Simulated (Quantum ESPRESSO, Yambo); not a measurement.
Related calculations, starting from V2O5 (Pmmn).

```
V O
1.0
     3.56400    0.00000    0.00000
     0.00000   11.51200    0.00000
     0.00000    0.00000    4.36800
V O
4 10
Cartesian
  0.0000 9.7988 0.4731
  0.0000 1.7132 0.4731
  1.7820 4.0428 3.8949
  1.7820 7.4692 3.8949
  0.0000 9.8347 2.0486
  0.0000 1.6773 2.0486
  1.7820 4.0787 2.3194
  1.7820 7.4333 2.3194
  0.0000 7.8408 4.3549
  0.0000 3.6712 4.3549
  1.7820 2.0848 0.0131
  1.7820 9.4272 0.0131
  0.0000 0.0000 4.3636
  1.7820 5.7560 0.0044
```

The cell and positions come from the Crystallography Open Database and are kept as given unless a step says otherwise.

G0W0 on LDA (4×1×4 mesh, Godby-Needs plasmon pole) with the bands raised and the other setting held. Program: Yambo 5.3.0.

```
                            run  1000 / bands  G0W0 gap (eV)
403 bands, screening to 74.8 eV         2.481          3.619
304 bands, screening to 74.8 eV         3.289          3.640
143 bands, screening to 74.8 eV         6.993          3.682
 99 bands, screening to 74.8 eV          10.1          3.812
 76 bands, screening to 74.8 eV         13.16          3.986
```

Question: Fit the values against 1000 / bands by a straight line and predict the withheld run, 217 bands, screening to 74.8 eV (1000 / bands = 4.608). How good is the prediction?

Least squares: the means are x = 7.205 and y = 3.748 eV; Σ(x − x̄)(y − ȳ) = 2.65 and Σ(x − x̄)² = 81.51, so the slope is 0.03251.

G0W0: 3.513 +0.0325 x eV, with an r.m.s. residual of 0.038 eV. It predicts 3.663 eV; the run gave 3.672 eV, a miss of +0.009 eV, 2 % of the range of the series. The miss is well under the scatter of the fit, which is partly luck.

With all rows in place the slope between neighbours lies between +0.0043 and +0.05669, so the series is no line and its intercept is not to be trusted; the two rows nearest to it give 3.554 eV.

Bands and cutoff are coupled, so one setting never gives the basis limit.

Limits: not at the basis limit; no spin polarisation; coarse k mesh.

Measured cost of this study's runs, whether or not they are used above (LDA, V2O5, 14 atoms, cutoff 76 Ry), on shared hosts:

| program | run | k-mesh | bands | hardware | wall time |
| --- | --- | --- | --- | --- | --- |
| Quantum ESPRESSO's pw.x | SCF | 6×2×6 | – | 8 MPI ranks of AMD EPYC 7R43 (Zen 3) | 2.8 min |
| Quantum ESPRESSO's pw.x | states at fixed density | 4×1×4 | 403 | 8 MPI ranks of AMD EPYC 7R43 (Zen 3) | 1.8 min |

Each time is that of one step. Some steps read the files of earlier runs, which need not all be listed here.

[Paths, hosts, dates, memory and timing lines, banners, echoed tables and standing remarks are left out of the program output.]

[Logs are printed without paths, hosts, clocks, repeated set-up lines and the standing remarks that a program may print on its own settings, such as how far it seeks lower states.]

[Runs of the session that timed out or met a known fault of the program may be left out.]

[Hosts, paths, dates, database ids (printed as entryN), source tags and the programs' standing remarks are cut or masked in the printed files.]

[This study's Quantum ESPRESSO runs used version 7.5.]
